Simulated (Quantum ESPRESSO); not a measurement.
**ZnS: the gap against the share of exact exchange**

Aim: the gap of ZnS for a series of mixing parameters, and the slope.

Program: Quantum ESPRESSO 7.5. Level of theory: DFT PBE, scalar-relativistic, plane waves, PseudoDojo norm-conserving pseudopotentials, table sr-pbe-0.4.1-standard, in the first sound run; inputs show where later runs differ. Results are calculated unless marked as measured.

The database entry behind the starting cell differs from later determinations by our own check (about 0.1 % short), so it need not match the best structure at ambient conditions.

## 1. Starting point

It takes space group F-43m (No. 216, cubic). The conventional cell has a = 5.404 Å, b = 5.404 Å, c = 5.404 Å, α = 90.00°, β = 90.00°, γ = 90.00°. Zn has 4 S at 2.34 Å nearest. Nearest to S lie 4 Zn at 2.34 Å. Farther neighbours and most contacts between anions are not listed.

## 2. Ground state

The semilocal ground state, on a finer mesh, as the point of departure.

Contents of scf.in:

```
&control
   calculation = 'scf'
   prefix = 'x'
   outdir = './tmp'
   pseudo_dir = './pseudo'
   tprnfor = .true.
   tstress = .true.
/
&system
   ibrav = 0
   nat = 2
   ntyp = 2
   ecutwfc = 84.0
   occupations = 'fixed'
   nbnd = 15
/
&electrons
   conv_thr = 1.0d-12
   mixing_beta = 0.7
   electron_maxstep = 100
/
ATOMIC_SPECIES
 Zn     65.3800  Zn.upf
 S      32.0600  S.upf
CELL_PARAMETERS angstrom
     0.000000000    2.702000000    2.702000000
     2.702000000    0.000000000    2.702000000
     2.702000000    2.702000000    0.000000000
ATOMIC_POSITIONS crystal
 Zn     0.750000000   0.750000000   0.750000000
 S      0.000000000   0.000000000   0.000000000
K_POINTS automatic
 10 10 10 0 0 0
```

Run with:

```
$ OMP_NUM_THREADS=1 mpirun -n 4 pw.x -nk 4 -in scf.in > scf.out
```

The log of the run:

```text
Program PWSCF v.7.5

     This program is part of the open-source Quantum ESPRESSO suite
     for quantum simulation of materials; please cite
         "P. Giannozzi et al., J. Phys.:Condens. Matter 21 395502 (2009);
         "P. Giannozzi et al., J. Phys.:Condens. Matter 29 465901 (2017);
         "P. Giannozzi et al., J. Chem. Phys. 152 154105 (2020);
     in publications or presentations arising from this work. More details at

     Message from routine setup:
     using ibrav=0 with symmetry is DISCOURAGED, use correct ibrav instead

     G-vector sticks info
     --------------------
     sticks:   dense  smooth     PW     G-vecs:    dense   smooth      PW
     Sum        1201    1201    361                27581    27581    4477

     Using Slab Decomposition

     bravais-lattice index     =            0
     lattice parameter (alat)  =       7.2210  a.u.
     unit-cell volume          =     266.2457 (a.u.)^3
     number of atoms/cell      =            2
     number of atomic types    =            2
     number of electrons       =        26.00
     number of Kohn-Sham states=           15
     kinetic-energy cutoff     =      84.0000  Ry
     charge density cutoff     =     336.0000  Ry
     scf convergence threshold =      1.0E-12
     mixing beta               =       0.7000
     number of iterations used =            8  plain     mixing
     Exchange-correlation= PBE
                           (   1   4   3   4   0   0   0)

     celldm(1)=   7.221031  celldm(2)=   0.000000  celldm(3)=   0.000000
     celldm(4)=   0.000000  celldm(5)=   0.000000  celldm(6)=   0.000000

     crystal axes: (cart. coord. in units of alat)
               a(1) = (   0.000000   0.707107   0.707107 )
               a(2) = (   0.707107   0.000000   0.707107 )
               a(3) = (   0.707107   0.707107   0.000000 )

     reciprocal axes: (cart. coord. in units 2 pi/alat)
               b(1) = ( -0.707107  0.707107  0.707107 )
               b(2) = (  0.707107 -0.707107  0.707107 )
               b(3) = (  0.707107  0.707107 -0.707107 )

     PseudoPot. # 1 for Zn read from file:
     ./pseudo/Zn.upf
     Pseudo is Norm-conserving + core correction, Zval = 20.0
     Using radial grid of 1326 points,  6 beta functions with:
                l(1) =   0
                l(2) =   0
                l(3) =   1
                l(4) =   1
                l(5) =   2
                l(6) =   2

     PseudoPot. # 2 for S  read from file:
     ./pseudo/S.upf
     Pseudo is Norm-conserving + core correction, Zval =  6.0
     Using radial grid of 1146 points,  6 beta functions with:
                l(1) =   0
                l(2) =   0
                l(3) =   1
                l(4) =   1
                l(5) =   2
                l(6) =   2

     atomic species   valence    mass     pseudopotential
     Zn               20.00    65.38000     Zn( 1.00)
     S                 6.00    32.06000     S ( 1.00)

     24 Sym. Ops. (no inversion) found

   Cartesian axes

     site n.     atom                  positions (alat units)
         1        Zn     tau(   1) = (   1.0606602   1.0606602   1.0606602  )
         2        S      tau(   2) = (   0.0000000   0.0000000   0.0000000  )

     number of k points=    47
                       cart. coord. in units 2pi/alat
        k(    1) = (   0.0000000   0.0000000   0.0000000), wk =   0.0020000
        k(    2) = (   0.0707107   0.0707107  -0.0707107), wk =   0.0160000
        k(    3) = (   0.1414214   0.1414214  -0.1414214), wk =   0.0160000
        k(    4) = (   0.2121320   0.2121320  -0.2121320), wk =   0.0160000
        k(    5) = (   0.2828427   0.2828427  -0.2828427), wk =   0.0160000
        k(    6) = (  -0.3535534  -0.3535534   0.3535534), wk =   0.0080000
        k(    7) = (   0.1414214  -0.0000000   0.0000000), wk =   0.0120000
        k(    8) = (   0.2121320   0.0707107  -0.0707107), wk =   0.0480000
        k(    9) = (   0.2828427   0.1414214  -0.1414214), wk =   0.0480000
        k(   10) = (   0.3535534   0.2121320  -0.2121320), wk =   0.0480000
        k(   11) = (  -0.2828427  -0.4242641   0.4242641), wk =   0.0480000
        k(   12) = (  -0.2121320  -0.3535534   0.3535534), wk =   0.0480000
        k(   13) = (  -0.1414214  -0.2828427   0.2828427), wk =   0.0480000
        k(   14) = (  -0.0707107  -0.2121320   0.2121320), wk =   0.0480000
        k(   15) = (   0.0000000  -0.1414214   0.1414214), wk =   0.0240000
        k(   16) = (   0.2828427  -0.0000000   0.0000000), wk =   0.0120000
[...]
k(   40) = (   0.0000000  -0.2828427   0.4242641), wk =   0.0480000
        k(   41) = (  -0.1414214  -0.5656854   0.7071068), wk =   0.0480000
        k(   42) = (  -0.0707107  -0.4949747   0.6363961), wk =   0.0960000
        k(   43) = (   0.0000000  -0.4242641   0.5656854), wk =   0.0480000
        k(   44) = (  -0.7071068   0.1414214   0.0000000), wk =   0.0240000
        k(   45) = (  -0.1414214  -0.4242641   0.7071068), wk =   0.0480000
        k(   46) = (  -0.0707107  -0.3535534   0.6363961), wk =   0.0480000
        k(   47) = (  -0.7071068   0.2828427   0.0000000), wk =   0.0240000

     Dense  grid:    27581 G-vectors     FFT dimensions: (  45,  45,  45)

     Initial potential from superposition of free atoms

     starting charge      25.9998, renormalised to      26.0000
     Starting wfcs are   14 randomized atomic wfcs +    1 random wfcs

     per-process dynamical memory:    32.0 Mb

     Self-consistent Calculation

     iteration #  1     ecut=    84.00 Ry     beta= 0.70
     Davidson diagonalization with overlap
     ethr =  1.00E-02,  avg # of iterations =  5.0

     Threshold (ethr) on eigenvalues was too large:
     Diagonalizing with lowered threshold

     Davidson diagonalization with overlap
     ethr =  3.90E-04,  avg # of iterations =  1.7

     total energy              =    -440.23872996 Ry
     estimated scf accuracy    <       0.09873175 Ry

     iteration #  2     ecut=    84.00 Ry     beta= 0.70
     Davidson diagonalization with overlap
     ethr =  3.80E-04,  avg # of iterations =  2.2

     total energy              =    -440.26770600 Ry
     estimated scf accuracy    <       0.04543747 Ry

     iteration #  3     ecut=    84.00 Ry     beta= 0.70
     Davidson diagonalization with overlap
     ethr =  1.75E-04,  avg # of iterations =  2.0

     total energy              =    -440.27709757 Ry
     estimated scf accuracy    <       0.00053363 Ry

     iteration #  4     ecut=    84.00 Ry     beta= 0.70
     Davidson diagonalization with overlap
     ethr =  2.05E-06,  avg # of iterations =  4.0

     total energy              =    -440.27718112 Ry
[...]
k = 0.0707 0.0707-0.0707 (  3473 PWs)   bands (ev):

  -117.5895 -71.7515 -71.7515 -71.7515  -5.7589   0.9686   0.9825   0.9825
     1.4636   1.4636   6.5137   7.2054   7.2054  10.0259  13.5942

          k = 0.1414 0.1414-0.1414 (  3479 PWs)   bands (ev):

  -117.5895 -71.7515 -71.7515 -71.7515  -5.5504   0.9866   1.0165   1.0165
     1.4637   1.4637   5.1589   6.9700   6.9700  10.6785  13.8265

          k = 0.2121 0.2121-0.2121 (  3458 PWs)   bands (ev):

  -117.5895 -71.7516 -71.7515 -71.7515  -5.2674   1.0529   1.0529   1.0750
     1.4720   1.4720   3.8233   6.7068   6.7068  10.7723  14.3375

          k = 0.2828 0.2828-0.2828 (  3468 PWs)   bands (ev):

  -117.5895 -71.7516 -71.7515 -71.7515  -5.0124   1.0762   1.0762   1.3136
     1.4873   1.4873   2.6979   6.5103   6.5103  10.6663  14.2651

          k =-0.3536-0.3536 0.3536 (  3444 PWs)   bands (ev):

  -117.5895 -71.7517 -71.7515 -71.7515  -4.9075   1.0834   1.0834   1.4955
     1.4955   1.6695   2.0179   6.4382   6.4382  10.6130  14.2084

          k = 0.1414-0.0000 0.0000 (  3491 PWs)   bands (ev):

  -117.5895 -71.7515 -71.7515 -71.7515  -5.7337   0.9555   0.9938   0.9938
     1.4539   1.4720   6.5338   7.0308   7.0308  10.2671  13.1967

          k = 0.2121 0.0707-0.0707 (  3482 PWs)   bands (ev):

  -117.5895 -71.7515 -71.7515 -71.7515  -5.5693   0.9556   1.0267   1.0280
     1.4459   1.4785   5.5149   6.7456   6.8404  10.9589  13.0029

          k = 0.2828 0.1414-0.1414 (  3479 PWs)   bands (ev):

  -117.5895 -71.7516 -71.7515 -71.7515  -5.3096   1.0001   1.0676   1.0767
     1.4504   1.4871   4.2484   6.4730   6.5548  11.2387  13.4697

          k = 0.3536 0.2121-0.2121 (  3471 PWs)   bands (ev):

  -117.5895 -71.7516 -71.7515 -71.7515  -5.0412   1.0620   1.0948   1.2169
     1.4799   1.4971   3.0867   6.2427   6.3042  11.1732  13.8094

          k =-0.2828-0.4243 0.4243 (  3470 PWs)   bands (ev):

  -117.5895 -71.7517 -71.7515 -71.7515  -4.8816   1.0823   1.1039   1.4373
     1.4973   1.6327   2.2282   6.0115   6.2871  11.1074  13.8026

          k =-0.2121-0.3536 0.3536 (  3466 PWs)   bands (ev):

  -117.5895 -71.7516 -71.7515 -71.7515  -4.9167   1.0849   1.0968   1.4063
     1.4810   1.5441   2.4648   5.9273   6.4252  11.1349  13.9154

          k =-0.1414-0.2828 0.2828 (  3465 PWs)   bands (ev):

  -117.5895 -71.7516 -71.7515 -71.7515  -5.1264   1.0710   1.0734   1.1452
     1.4593   1.4980   3.4514   6.0202   6.6783  11.2299  14.1257

          k =-0.0707-0.2121 0.2121 (  3468 PWs)   bands (ev):

  -117.5895 -71.7516 -71.7515 -71.7515  -5.4041   1.0031   1.0360   1.0528
     1.4493   1.4820   4.6534   6.2919   6.9662  11.1944  13.6871

          k = 0.0000-0.1414 0.1414 (  3487 PWs)   bands (ev):

  -117.5895 -71.7515 -71.7515 -71.7515  -5.6389   0.9684   0.9995   1.0131
     1.4537   1.4716   5.8073   6.7395   7.1774  10.6523  13.3989

          k = 0.2828-0.0000 0.0000 (  3495 PWs)   bands (ev):

  -117.5895 -71.7515 -71.7515 -71.7515  -5.4555   0.9290   1.0657   1.0657
     1.4312   1.4908   5.3268   6.4103   6.4103  11.4867  12.2792

          k = 0.3536 0.0707-0.0707 (  3476 PWs)   bands (ev):

[...]
k = 0.4243 0.1414-0.1414 (  3466 PWs)   bands (ev):

[...]
k =-0.2121-0.4950 0.4950 (  3471 PWs)   bands (ev):

[...]
k =-0.1414-0.4243 0.4243 (  3473 PWs)   bands (ev):

[...]
k =-0.0707-0.3536 0.3536 (  3462 PWs)   bands (ev):

[...]
k = 0.0000-0.2828 0.2828 (  3467 PWs)   bands (ev):

[...]
k = 0.4243 0.0000-0.0000 (  3467 PWs)   bands (ev):

[...]
k = 0.4950 0.0707-0.0707 (  3460 PWs)   bands (ev):

[...]
k =-0.1414-0.5657 0.5657 (  3447 PWs)   bands (ev):

[...]
k =-0.0707-0.4950 0.4950 (  3466 PWs)   bands (ev):

[...]
k =-0.0000-0.4243 0.4243 (  3456 PWs)   bands (ev):

[...]
k = 0.5657-0.0000 0.0000 (  3447 PWs)   bands (ev):

[...]
k =-0.0707-0.6364 0.6364 (  3444 PWs)   bands (ev):

[...]
k = 0.0000-0.5657 0.5657 (  3456 PWs)   bands (ev):

[...]
k =-0.7071 0.0000 0.0000 (  3442 PWs)   bands (ev):

[...]
k = 0.2828 0.1414 0.0000 (  3466 PWs)   bands (ev):

[...]
k = 0.3536 0.2121-0.0707 (  3465 PWs)   bands (ev):

[...]
k =-0.2828-0.4243 0.5657 (  3457 PWs)   bands (ev):

[...]
k =-0.2121-0.3536 0.4950 (  3452 PWs)   bands (ev):

[...]
k = 0.4243 0.1414-0.0000 (  3463 PWs)   bands (ev):

[...]
k =-0.2121-0.4950 0.6364 (  3464 PWs)   bands (ev):

[...]
k =-0.1414-0.4243 0.5657 (  3462 PWs)   bands (ev):

[...]
k =-0.0707-0.3536 0.4950 (  3456 PWs)   bands (ev):

[...]
k = 0.0000-0.2828 0.4243 (  3461 PWs)   bands (ev):

  -117.5895 -71.7516 -71.7516 -71.7515  -4.9041   1.0946   1.1163   1.2568
     1.4665   1.5312   3.3499   4.8258   6.1407  12.4407  13.4465

          k =-0.1414-0.5657 0.7071 (  3453 PWs)   bands (ev):

  -117.5895 -71.7516 -71.7516 -71.7515  -4.7193   0.9889   1.2374   1.2863
     1.5210   1.5927   3.1254   4.9957   5.2344  11.4922  12.0170

          k =-0.0707-0.4950 0.6364 (  3444 PWs)   bands (ev):

  -117.5895 -71.7516 -71.7516 -71.7516  -4.6251   1.0476   1.2487   1.3397
     1.5005   1.7614   2.7833   4.5024   5.1670  11.7643  12.7780

          k = 0.0000-0.4243 0.5657 (  3456 PWs)   bands (ev):

  -117.5895 -71.7516 -71.7516 -71.7515  -4.6343   1.0842   1.2240   1.4025
     1.4656   1.8061   2.7081   4.1984   5.4078  12.0646  13.6359

          k =-0.7071 0.1414 0.0000 (  3448 PWs)   bands (ev):

  -117.5895 -71.7516 -71.7516 -71.7516  -4.5935   0.9942   1.2863   1.3228
     1.5225   1.7474   2.7406   4.8952   4.9076  11.2887  11.8933

          k =-0.1414-0.4243 0.7071 (  3449 PWs)   bands (ev):

  -117.5895 -71.7516 -71.7516 -71.7515  -4.6785   1.0911   1.1962   1.3580
     1.4800   1.6999   2.8952   4.4943   5.2704  12.7709  12.9955

          k =-0.0707-0.3536 0.6364 (  3454 PWs)   bands (ev):

  -117.5895 -71.7516 -71.7516 -71.7516  -4.6223   1.1016   1.2214   1.4211
     1.4315   1.8245   2.7098   4.3629   5.0666  12.8419  13.3371

          k =-0.7071 0.2828 0.0000 (  3438 PWs)   bands (ev):

  -117.5895 -71.7516 -71.7516 -71.7516  -4.5902   1.0849   1.2552   1.3724
     1.4635   1.8484   2.7241   4.6079   4.6379  12.6070  13.0271

     highest occupied, lowest unoccupied level (ev):     7.3024    9.4154

!    total energy              =    -440.27718682 Ry
     estimated scf accuracy    <          1.2E-13 Ry

     The total energy is the sum of the following terms:
     one-electron contribution =    -358.93615326 Ry
     hartree contribution      =     184.58950149 Ry
     xc contribution           =     -51.33522225 Ry
     ewald contribution        =    -214.59531280 Ry

     convergence has been achieved in  11 iterations

     Forces acting on atoms (cartesian axes, Ry/au):

     atom    1 type  1   force =     0.00000000    0.00000000   -0.00000000
     atom    2 type  2   force =    -0.00000000   -0.00000000    0.00000000

     Total force =     0.000000     Total SCF correction =     0.000000

     Computing stress (Cartesian axis) and pressure

          total   stress  (Ry/bohr**3)                   (kbar)     P=       17.55
   0.00011927   0.00000000   0.00000000           17.55        0.00        0.00
   0.00000000   0.00011927   0.00000000            0.00       17.55        0.00
   0.00000000   0.00000000   0.00011927            0.00        0.00       17.55

     Writing all to output data dir ./tmp/x.save/ :
     XML data file, charge density, pseudopotentials, collected wavefunctions

   JOB DONE.
```

It took 17 s on 4 MPI ranks of Arm Neoverse V1, shared host; peak memory 0.08 GiB.

Numbers from this step:

```
free energy                  : -5990.2763 eV
energy per atom              : -2995.1381 eV
volume per atom              : 19.73 Å³
pressure                     : 1.755 GPa
gap on the ground-state mesh : 2.113 eV
```

At this level the gap is 2.11 eV on the k-mesh of the self-consistent run, which can miss the band edges.

(Part 1 of 3 ends here.)

[Launcher and loader lines and one remark on files are left out of these logs.]

[Logs are printed without paths, hosts, clocks, repeated set-up lines and the standing remarks that a program may print on its own settings, such as how far it seeks lower states.]

[Hosts, paths, dates, database ids (printed as entryN), source tags and the programs' standing remarks are cut or masked in the printed files.]
